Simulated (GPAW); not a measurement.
# Ti L₃ ELNES/XANES of TiAg (P4/mmm) from DFT, part 2 of 2

What does one-electron theory with a core hole give for the Ti L₃ edge of TiAg (P4/mmm)?

GPAW 26.7.0; X-ray absorption from dipole matrix elements to empty bands, plane-wave PAW PBE.

So far. Step 2 (The field without a hole): The mesh shows no gap, so the system is treated as a metal and the core electron is put at the Fermi level (neutral cell). Step 3 (Spectrum without a core hole, Ti atom 2): Main maxima below 30 eV (height): 1.9 eV (6.10) and 23.8 eV (0.46). At an L edge the dipole rule selects empty d (and weakly s) states on the absorber, and the strong line at the onset measures the empty part of its d band. 2p–3d multiplets, which reshape such L edges, aren't in a one-electron spectrum.

## (5) Spectrum with XCH, Ti atom 2

The holes are 7.1 Å apart. In GPAW the data set carries the hole's charge, so charge=0 means a charged cell and charge=-1 a neutral one. The excited electron is kept in the cell, where it fills the lowest empty states and screens the hole. After the field has converged, empty bands are computed with the density fixed and the dipole matrix elements are summed.

The input, xas.py:

```python
import numpy as np
from ase import Atoms
from ase.parallel import parprint, paropen
from gpaw import GPAW, PW, FermiDirac, Mixer, MixerDif, setup_paths
from gpaw.test import gen
setup_paths.insert(0, '.')
gen('Ti', name='fch2p', xcname='PBE', corehole=(2, 1, 1), write_xml=True)
from gpaw.mpi import world
world.barrier()

atoms = Atoms('Ag8Ti8',
    cell=[[5.804, 0, 4.077],
     [0, 5.804, 4.077],
     [-5.804, 0, 4.077]],
    scaled_positions=[[0, 0, 0],
     [0.5, 0, 0.5],
     [0.25, 0, 0.75],
     [0.25, 0.5, 0.25],
     [0.75, 0, 0.25],
     [0, 0.5, 0.5],
     [0.75, 0.5, 0.75],
     [0.5, 0.5, 0],
     [0.25, 0.25, 0],
     [0.75, 0.25, 0.5],
     [0.5, 0.25, 0.75],
     [0.5, 0.75, 0.25],
     [0, 0.25, 0.25],
     [0.25, 0.75, 0.5],
     [0, 0.75, 0.75],
     [0.75, 0.75, 0]],
    pbc=True)
atoms.calc = calc = GPAW(legacy_gpaw=True, mode=PW(430), xc='PBE', setups={8: 'fch2p'},
    kpts={'size': (4, 4, 4), 'gamma': True}, occupations=FermiDirac(0.1),
    charge=-1, mixer=Mixer(0.1, 5, 50), maxiter=150,
    convergence={'density': 0.0001}, txt='scf.txt')
energy = atoms.get_potential_energy() + calc.get_reference_energy()
ef = calc.get_fermi_level()
out = dict(energy=energy, fermi=ef, forces=atoms.get_forces().tolist())
parprint(f'all-electron energy {energy:.4f} eV, Fermi level {ef:.4f} eV')
ev = np.array([[calc.get_eigenvalues(k, s) for k in range(len(calc.get_ibz_k_points()))] for s in range(calc.get_number_of_spins())])
out['homo'], out['lumo'], out['counts'] = ev[ev < ef].max(), ev[ev > ef].min(), sorted(set((ev < ef).sum((0, 2)).tolist()))
out['filled'] = (ev[:, 0] < ef).sum(1).tolist()

from ase.units import Ha
from gpaw.xas import dipole_matrix_elements
nb = int(calc.get_number_of_electrons() / 2) + 206
top, nb = nb, nb + 8 + nb // 12
nscf = calc.fixed_density(kpts={'size': (5, 5, 5), 'gamma': True}, nbands=nb,
    convergence={'bands': top, 'eigenstates': 1e-5}, maxiter=60, txt='nscf.txt')
cell = atoms.cell.array
ops = [cell.T @ U.T @ np.linalg.inv(cell.T) for U in nscf.wfs.kd.symmetry.op_scc]
E = np.arange(-6, 34, 0.1)
fwhm = np.interp(E, [4, 25], [0.9, 3.5])
Y, X, zero, highest = 0, 0, 1e9, 1e9
for spin in range(nscf.get_number_of_spins()):
    wfs = nscf.wfs
    A = dipole_matrix_elements(wfs.setups[8])
    eps = np.zeros((wfs.kd.nibzkpts, nb))
    d = np.zeros((3, A.shape[1], wfs.kd.nibzkpts, nb), complex)
    for kpt in wfs.kpt_u:
        if kpt.s == spin and 8 in kpt.P_ani:
            eps[kpt.k] = kpt.eps_n * Ha
            d[:, :, kpt.k] = (kpt.weight * wfs.nspins / 2) ** 0.5 * np.inner(A, kpt.P_ani[8])
    world.sum(eps)
    world.sum(d)
    T = np.einsum('amkn,bmkn->abkn', d, d.conj()).real
    T = sum(np.einsum('ai,ijkn,bj->abkn', R, T, R) for R in ops) / len(ops)
    empty = eps > ef
    zero, highest = min(zero, eps[empty].min()), min(highest, eps[:, top - 1].min())
    lines = [(eps, T, empty)] if spin == 0 else lines + [(eps, T, empty)]
for eps, T, empty in lines:
    f = np.einsum('aakn->akn', T).reshape(3, -1)
    x = eps.ravel() - zero
    w = np.interp(x, E, fwhm) / 2.35482
    g = np.exp(-0.5 * ((E[:, None] - x) / w) ** 2) / (w * (2 * np.pi) ** 0.5)
    Y = Y + (f * empty.ravel()) @ g.T
    X = X + (f * ~empty.ravel()) @ g.T
out.update(E=E.round(2).tolist(), xas=Y.tolist(), xes=X.tolist(), zero=zero, valid=highest - zero, nk=len(eps), nb=nb)
for i in range(0, len(E), 10):
    parprint(f'{E[i]:7.2f}', *(f'{v:10.3e}' for v in Y[:, i]))
import json
with paropen('out.json', 'w') as f:
    json.dump(out, f)
```

On the command line:

```
$ OMP_NUM_THREADS=1 mpirun -n 4 gpaw python xas.py
```

Numbers of over 12 decimals in the logs are rounded to 6 here.

What it wrote:

```text
Input parameters:
  charge: -1
  convergence: {density: 0.0001}
  kpts: {gamma: True,
         size: (4, 4, 4)}
  maxiter: 150
  mixer: {backend: pulay,
          beta: 0.1,
          method: separate,
          nmaxold: 5,
          weight: 50}
  mode: {ecut: 430.0,
         name: pw}
  occupations: {fixmagmom: False,
                name: fermi-dirac,
                width: 0.1}
  setups: {8: fch2p}
  xc: PBE

Initialize ...

[... PAW data sets ...]

Reference energy: -1342106.052230  # eV

Spin-paired calculation

[... convergence settings ...]
Symmetries present (total): 2
  [... symmetry matrices ...]

64 k-points: 4 x 4 x 4 Monkhorst-Pack grid + [1/8,1/8,1/8]
24 k-points in the irreducible part of the Brillouin zone
       k-points in crystal coordinates                weights
   0:     0.00000000    0.00000000    0.00000000          1/64
   1:     0.00000000    0.00000000    0.25000000          2/64
   2:     0.00000000    0.00000000    0.50000000          1/64
   3:     0.25000000   -0.25000000   -0.25000000          2/64
   4:     0.25000000   -0.25000000    0.25000000          2/64
   5:     0.25000000   -0.25000000    0.50000000          4/64
   6:     0.25000000    0.00000000   -0.25000000          4/64
   7:     0.25000000    0.00000000    0.00000000          4/64
   8:     0.25000000    0.00000000    0.25000000          4/64
   9:     0.25000000    0.00000000    0.50000000          4/64
          ...
  23:     0.50000000    0.50000000    0.50000000          1/64

Wave functions: Plane wave expansion
  Cutoff energy: 430.000 eV
  Number of coefficients (min, max): 5473, 5594
  Pulay-stress correction: 0.000000 eV/Ang^3 (de/decut=0.000000)
  Using FFTW library
  Wavefunction extrapolation:
    Improved wavefunction reuse through dual PAW basis

Occupation numbers: Fermi-Dirac:
  width: 0.1000  # eV

Eigensolver
   Davidson(niter=2)

Densities:
  Coarse grid: 35*35*35 grid
  Fine grid: 70*70*70 grid
  Total Charge: 0.000000

Density mixing:
  Method: separate
  Backend: pulay
  Linear mixing parameter: 0.1
  old densities: 5
  Width of damping distribution: 1.1
  Damping of long wavelength oscillations: 50

[... Hamiltonian set-up ...]
Number of atoms: 16
Number of atomic orbitals: 200
Number of bands in calculation: 144
Number of valence electrons: 233
Bands to converge: occupied

... initialized

Initializing position-dependent things.

Density initialized from atomic densities
Creating initial wave functions:
  144 bands from LCAO basis set

                   Ag
          Ti     Ti     Ti     Ti

               Ti     Ti

            Ag     Ag      Ag
           Ag     Ag     Ag

               Ti     Ti

                  Ag

Atomic positions and initial magnetic moments

Positions:
   0 Ag     0.000000    0.000000    0.000000    ( 0.0000,  0.0000,  0.0000)
   1 Ag     0.000000    0.000000    4.077000    ( 0.0000,  0.0000,  0.0000)
   2 Ag    -2.902000    0.000000    4.077000    ( 0.0000,  0.0000,  0.0000)
   3 Ag     0.000000    2.902000    4.077000    ( 0.0000,  0.0000,  0.0000)
   4 Ag     2.902000    0.000000    4.077000    ( 0.0000,  0.0000,  0.0000)
   5 Ag    -2.902000    2.902000    4.077000    ( 0.0000,  0.0000,  0.0000)
   6 Ag    -0.000000    2.902000    8.154000    ( 0.0000,  0.0000,  0.0000)
[...]
13 Ti    -1.451000    4.353000    6.115500    ( 0.0000,  0.0000,  0.0000)
  14 Ti    -4.353000    4.353000    6.115500    ( 0.0000,  0.0000,  0.0000)
  15 Ti     4.353000    4.353000    6.115500    ( 0.0000,  0.0000,  0.0000)

Unit cell:
           periodic     x           y           z      points  spacing
  1. axis:    yes    5.804000    0.000000    4.077000    35     0.1653
  2. axis:    yes    0.000000    5.804000    4.077000    35     0.1658
  3. axis:    yes   -5.804000    0.000000    4.077000    35     0.1653

  Lengths:   7.092838   7.092838   7.092838
  Angles:   70.706882 109.828016  70.706882

Effective grid spacing dv^(1/3) = 0.1857

iter:   1  -150.448395
iter:   2   -98.461694   -0.45  -1.25
iter:   3   -90.718962   -1.15  -1.35
iter:   4   -88.271142   -1.26  -1.48
iter:   5   -87.958554   -1.82  -1.71
iter:   6   -87.692304   -2.42  -1.84
iter:   7   -87.612258   -2.45  -1.93
iter:   8   -87.635262c  -2.16  -2.01
iter:   9   -87.653549c  -2.82  -2.24
iter:  10   -87.567254c  -3.15  -2.21
iter:  11   -87.545268c  -3.34  -2.64
iter:  12   -87.542610c  -3.75  -2.80
iter:  13   -87.541770c  -3.79  -2.91
iter:  14   -87.541217c  -4.17  -3.02
[...]
iter:  19   -87.540491c  -5.90  -3.66
iter:  20   -87.540558c  -6.46  -3.78
iter:  21   -87.540722c  -5.80  -3.94
iter:  22   -87.540610c  -6.60  -4.09c
iter:  23   -87.540597c  -7.24  -4.35c
iter:  24   -87.540579c  -7.27  -4.52c
iter:  25   -87.540568c  -7.40  -4.56c
iter:  26   -87.540561c  -7.45c -4.62c

Converged after 26 iterations.

Dipole moment: (0.201735, 0.186126, 0.272447) |e|*Ang

Energy contributions relative to reference atoms: (reference = -1342106.052230)

Kinetic:         +3.545270
Potential:      -18.967682
External:        +0.000000
XC:             -73.453256
Entropy (-ST):   -0.730614
Local:           +1.700414
SIC:             +0.000000
--------------------------
Free energy:    -87.905868
Extrapolated:   -87.540561

Showing only first 2 kpts
 Kpt  Band  Eigenvalues  Occupancy
  0   114      8.16338    1.95800
  0   115      8.40858    1.60119
  0   116      9.00646    0.02013
  0   117      9.00646    0.02012

  1   114      8.41323    1.58614
  1   115      8.44652    1.46628
  1   116      8.62804    0.61807
[...]
Fermi level: 8.54758

No gap
No difference between direct/indirect transitions

Forces in eV/Ang:
  0 Ag    0.04885    0.04885    0.02202
  1 Ag    0.04885    0.04885   -0.02202
  2 Ag   -0.04887    0.04885    0.02212
  3 Ag    0.04885   -0.04883   -0.02212
  4 Ag   -0.04883    0.04885   -0.02212
  5 Ag   -0.04885   -0.04885    0.02204
  6 Ag    0.04885   -0.04887    0.02212
[...]
13 Ti   -0.00002   -0.00002   -0.00001
 14 Ti   -0.00012   -0.39534    0.00001
 15 Ti    0.00002    0.00002    0.00001
Scalar-relativistic atomic PBE calculation for Ti (Titanium, Z=22)
Core hole in 2p state (2p occupation: 5.0)
600 radial gridpoints.
|------------------------------------------------|
|------------------------------------------------|
[... the atom generator's iteration count ...]

Energy contributions:
-------------------------
Kinetic:     +843.273121
XC:           -40.033654
Potential:  -1639.482848
-------------------------
Total:       -836.243380

state      eigenvalue         ekin         rmax
-----------------------------------------------
1s^2.0 :  -181.542505   236.300793        0.046
2s^2.0 :   -21.414146    42.339135        0.266
2p^5.0 :   -18.166125    41.094350        0.216
3s^2.0 :    -2.950614     9.255222        0.840
3p^6.0 :    -2.058094     8.090371        0.858
3d^2.0 :    -0.688811     5.427617        0.849
4s^2.0 :    -0.449382     1.306808        2.555
4p^0.0 :    -0.291443     0.926697        3.011
-----------------------------------------------
(units: Bohr and Hartree)

Generating PAW setup
Kinetic energy of the core from tauc = 767.047105
Cutoffs:
rc(s)=2.400
rc(p)=2.000
rc(d)=2.000
rc(vbar)=1.800
rc(comp)=2.300
rc(nct)=2.400

Kinetic energy of the core states: 762.751604
Charge: 1.0
Core electrons: 9.0
Valence electrons: 12.0
Pseudo-core charge: 0.000000
Shape function alpha=1.890
Pseudo-electron charge 5.434361
state    eigenvalue         norm
--------------------------------
3s(2) :    -2.950614     0.231364
4s(2) :    -0.449382     1.015034
3p(6) :    -2.058094     0.355003
4p(0) :    -0.291443     0.967752
3d(2) :    -0.688811     0.405772
*d    :     0.311189
--------------------------------

Diagonalizing with gridspacing h=0.050

state   all-electron     PAW
-------------------------------
3s:      -2.950614    -2.950904
3p:      -2.058094    -2.058758
3d:      -0.688811    -0.689409
*f:                   -0.028747
-------------------------------
all-electron energy -1342193.5928 eV, Fermi level 8.5476 eV
[...]
31.00  2.187e-04  2.187e-04  2.216e-04
  32.00  2.251e-04  2.251e-04  2.294e-04
  33.00  2.196e-04  2.196e-04  2.228e-04
```

The job ended after 9.8 min (4 MPI ranks of Intel Xeon 6975P-C (Granite Rapids), shared host; peak memory 1 GiB; 39 min of CPU time).

The Ti L₃ spectrum, Ti atom 2, excited-electron core hole (neutral cell) (energy from the lowest empty level; intensity scaled to a mean of 1 over the first 20 eV; polarised curves are means over the symmetry-equivalent atoms):

| E (eV) | isotropic | ε ⊥ c | ε ∥ c |
| --- | --- | --- | --- |
| -2.0 | 0.00 | 0.00 | 0.00 |
| -1.4 | 0.00 | 0.00 | 0.00 |
| -0.8 | 0.12 | 0.11 | 0.14 |
| -0.2 | 1.75 | 1.57 | 2.10 |
| 0.4 | 4.18 | 3.60 | 5.35 |
| 1.0 | 5.57 | 5.46 | 5.79 |
| 1.6 | 6.34 | 6.60 | 5.84 |
| 2.2 | 2.60 | 2.76 | 2.28 |
| 2.8 | 0.97 | 1.07 | 0.76 |
| 3.4 | 0.86 | 0.91 | 0.78 |
| 4.0 | 0.90 | 0.95 | 0.81 |
| 4.6 | 0.60 | 0.61 | 0.59 |
| 5.2 | 0.50 | 0.48 | 0.54 |
| 5.8 | 0.54 | 0.50 | 0.63 |
| 6.4 | 0.53 | 0.51 | 0.56 |
| 7.0 | 0.43 | 0.44 | 0.41 |
| 7.6 | 0.43 | 0.46 | 0.37 |
| 8.2 | 0.47 | 0.50 | 0.40 |
| 8.8 | 0.50 | 0.52 | 0.47 |
| 9.4 | 0.54 | 0.55 | 0.53 |
| 10.0 | 0.54 | 0.55 | 0.52 |
| 10.6 | 0.52 | 0.52 | 0.51 |
| 11.2 | 0.51 | 0.50 | 0.51 |
| 11.8 | 0.50 | 0.50 | 0.50 |
| 12.4 | 0.48 | 0.48 | 0.48 |
| 13.0 | 0.45 | 0.45 | 0.45 |
| 13.6 | 0.42 | 0.42 | 0.42 |
| 14.2 | 0.40 | 0.40 | 0.40 |
| 14.8 | 0.37 | 0.37 | 0.37 |
| 15.4 | 0.34 | 0.34 | 0.34 |
| 16.0 | 0.35 | 0.35 | 0.35 |
| 16.6 | 0.39 | 0.39 | 0.38 |
| 17.2 | 0.41 | 0.42 | 0.41 |
| 17.8 | 0.41 | 0.41 | 0.40 |
| 18.4 | 0.37 | 0.36 | 0.37 |
| 19.0 | 0.31 | 0.31 | 0.32 |
| 19.6 | 0.27 | 0.27 | 0.28 |
| 20.2 | 0.25 | 0.25 | 0.26 |
| 20.8 | 0.27 | 0.27 | 0.27 |
| 21.4 | 0.31 | 0.31 | 0.31 |
| 22.0 | 0.36 | 0.36 | 0.36 |
| 22.6 | 0.41 | 0.41 | 0.41 |
| 23.2 | 0.44 | 0.44 | 0.44 |
| 23.8 | 0.44 | 0.44 | 0.44 |
| 24.4 | 0.43 | 0.43 | 0.44 |
| 25.0 | 0.42 | 0.41 | 0.42 |
| 25.6 | 0.39 | 0.39 | 0.40 |
| 26.2 | 0.36 | 0.36 | 0.37 |
| 26.8 | 0.33 | 0.33 | 0.34 |
| 27.4 | 0.31 | 0.31 | 0.31 |
| 28.0 | 0.29 | 0.29 | 0.29 |
| 28.6 | 0.28 | 0.28 | 0.28 |
| 29.2 | 0.28 | 0.28 | 0.28 |
| 29.8 | 0.29 | 0.29 | 0.29 |
| 30.4 | 0.31 | 0.31 | 0.31 |
| 31.0 | 0.32 | 0.32 | 0.33 |
| 31.6 | 0.33 | 0.33 | 0.33 |

Main maxima below 30 eV (height): 1.4 eV (6.76) and 23.7 eV (0.44). 

The total-energy difference is 455.62 eV. Two terms are added: -1.50 eV, since the hole is spin-paired here and a spin-polarised one costs that much less in the free atom (computed apart); −2.13 eV, a third of the tabulated L₂–L₃ splitting, since the scalar-relativistic hole is their mean. The photon energy is then 451.98 eV. The tabulated edge of the element is 453.8 eV. The functional leaves an error of a few eV in such absolute values.

## (6) With and without the hole

Both curves are counted from their own zero, so only the shift of weight within the empty states shows.

| E (eV) | no hole | XCH |
| --- | --- | --- |
| -2.0 | 0.00 | 0.00 |
| -1.0 | 0.02 | 0.03 |
| 0.0 | 1.46 | 2.75 |
| 1.0 | 2.82 | 5.57 |
| 2.0 | 5.98 | 3.80 |
| 3.0 | 1.54 | 0.84 |
| 4.0 | 1.18 | 0.90 |
| 5.0 | 0.59 | 0.51 |
| 6.0 | 0.66 | 0.56 |
| 7.0 | 0.55 | 0.43 |
| 8.0 | 0.49 | 0.46 |
| 9.0 | 0.56 | 0.52 |
| 10.0 | 0.59 | 0.54 |
| 11.0 | 0.55 | 0.51 |
| 12.0 | 0.55 | 0.50 |
| 13.0 | 0.49 | 0.45 |
| 14.0 | 0.44 | 0.41 |
| 15.0 | 0.38 | 0.36 |
| 16.0 | 0.38 | 0.35 |
| 17.0 | 0.43 | 0.41 |
| 18.0 | 0.42 | 0.39 |
| 19.0 | 0.34 | 0.31 |
| 20.0 | 0.27 | 0.26 |
| 21.0 | 0.28 | 0.28 |
| 22.0 | 0.36 | 0.36 |
| 23.0 | 0.44 | 0.43 |
| 24.0 | 0.45 | 0.44 |
| 25.0 | 0.43 | 0.42 |
| 26.0 | 0.39 | 0.37 |
| 27.0 | 0.34 | 0.32 |
| 28.0 | 0.30 | 0.29 |
| 29.0 | 0.28 | 0.28 |
| 30.0 | 0.30 | 0.30 |
| 31.0 | 0.32 | 0.32 |
| 32.0 | 0.34 | 0.33 |

With each curve scaled to its own mean, the area from −2 to 6 eV with the hole is 14.9 against 13.8, and the centre of weight from −1 to 20 eV moves by -0.7 eV (first and strongest maxima below 20 eV: 1.9 eV (6.10) without the hole, 1.4 eV (6.76) with it); the shape changes all the same, by 50 % r.m.s.

## (7) Summary of results

```yaml
absorber_and_edge: Ti L₃, atom 2 of the ground-state input (counted from 1)
surroundings: 8 Ag at 2.89 Å and 4 Ti at 2.90 Å (cuboctahedral, site symmetry 4/mmm)
highest_intensity_below_24_ev: 1.4 eV above the zero, height 6.76
photon_energy_of_the_zero_with_the_added_terms: 452.0 eV (raw 455.6 eV; uncertain by a few eV)
```

The Ti L₃ edge of atom 2, with 8 Ag at 2.89 Å and 4 Ti at 2.90 Å (cuboctahedral, site symmetry 4/mmm), has its highest intensity of the first 24 eV at 1.4 eV above the zero, near 453 eV in photon energy (uncertain by a few eV), 6.8 times the mean level of the first 20 eV (Gaussian full width 0.9 eV up to 4 eV, rising linearly to 3.5 eV at 25 eV). With each curve scaled to its own mean, the area from −2 to 6 eV with the hole is 14.9 against 13.8, and the centre of weight from −1 to 20 eV moves by -0.7 eV (first and strongest maxima below 20 eV: 1.9 eV (6.10) without the hole, 1.4 eV (6.76) with it); the shape changes all the same, by 50 % r.m.s. At the Ti L₃ edge of atom 2 polarisation matters most near 0.5 eV, where the curves differ by 1.8 on this scale. One-electron theory leaves out the 2p–3d multiplets that shape measured L edges of 3d elements, and the L₂ edge isn't added. The structure is a published determination, not relaxed.

[Banner, clock and machine lines of the logs are left out without a mark of their own.]

[Logs are printed without paths, hosts, clocks, repeated set-up lines and the standing remarks that a program may print on its own settings, such as how far it seeks lower states.]

[Hosts, paths, dates, database ids (printed as entryN), source tags and the programs' standing remarks are cut or masked in the printed files.]

[Lists of maxima count a maximum above −3 eV only where it reaches 4 % of the highest in the window and stands out from its surroundings by 2 % of it (1.5 % where it reaches 55 %); shoulders and weaker maxima are passed over, and of the rest the first, up to two pre-edge ones and the few strongest are named.]
